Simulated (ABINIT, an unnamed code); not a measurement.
Planning a run of ABINIT 10.8.3 on Te2W (P6_3/mmc). The input:

```
acell 3*1.0 Angstrom
rprim 
  3.561546647824 -0.000000000006 0.000000000000
  -1.780773323907 3.084389873782 0.000000000000
  0.000000000000 0.000000000000 14.847225700000
ntypat 2
znucl 52 74
natom 6
typat 1 1 1 1 2 2
xred 
  0.333333333333 0.666666666667 0.870815100000
  0.666666666667 0.333333333333 0.129184900000
  0.666666666667 0.333333333333 0.370815100000
  0.333333333333 0.666666666667 0.629184900000
  0.333333333333 0.666666666667 0.250000000000
  0.666666666667 0.333333333333 0.750000000000
pp_dirpath "pseudos"
pseudos "Te.upf, W.upf"
ecut 58
ngkpt 3 3 1
nshiftk 1
shiftk 0 0 0
kptopt 1
chksymbreak 0
istwfk *1
occopt 1
irdwfk 1
optdriver 99
bs_calctype 1
mbpt_sciss 0.495 eV
bs_loband 51
nband 70
bs_exchange_term 0
bs_coulomb_term 11
bs_coupling 0
bs_algorithm 1
bs_freq_mesh 0 5 0.05 eV
zcut 0.15 eV
ecuteps 4
ecutwfn 29
inclvkb 2
irdscr 1
indata_prefix "in"
outdata_prefix "out"
tmpdata_prefix "tmp"
```

```sh
OMP_NUM_THREADS=1 mpirun -n 8 abinit run.abi > log
```

**Question.** How long will it take on 8 MPI ranks of Intel Xeon Platinum 8259CL at 2.50GHz (Skylake/Cascade Lake), shared host, and how much memory?

It took 67 s; on shared hardware allow 34 s to 2.2 min. Peak host memory was 2.3 GiB.

The kernel grows as the square of the matrix size, and full diagonalisation as its cube.

[Paths, hosts, dates, memory and timing lines, banners, echoed tables and standing remarks are left out of the program output.]

[Logs are printed without paths, hosts, clocks, repeated set-up lines and the standing remarks that a program may print on its own settings, such as how far it seeks lower states.]

[Runs of the session that timed out or met a known fault of the program may be left out.]

[Hosts, paths, dates, database ids (printed as entryN), source tags and the programs' standing remarks are cut or masked in the printed files.]

[G0W0 gaps are taken among the corrected bands and points alone; a level outside them can change the order at an edge.]

[Where the unnamed code stands beside ABINIT at settings called matched, ABINIT's density can come from a denser mesh and the files from another edition; pairs whose starting gaps differed by over 0.03 eV were left out, so agreement reads better than it is.]
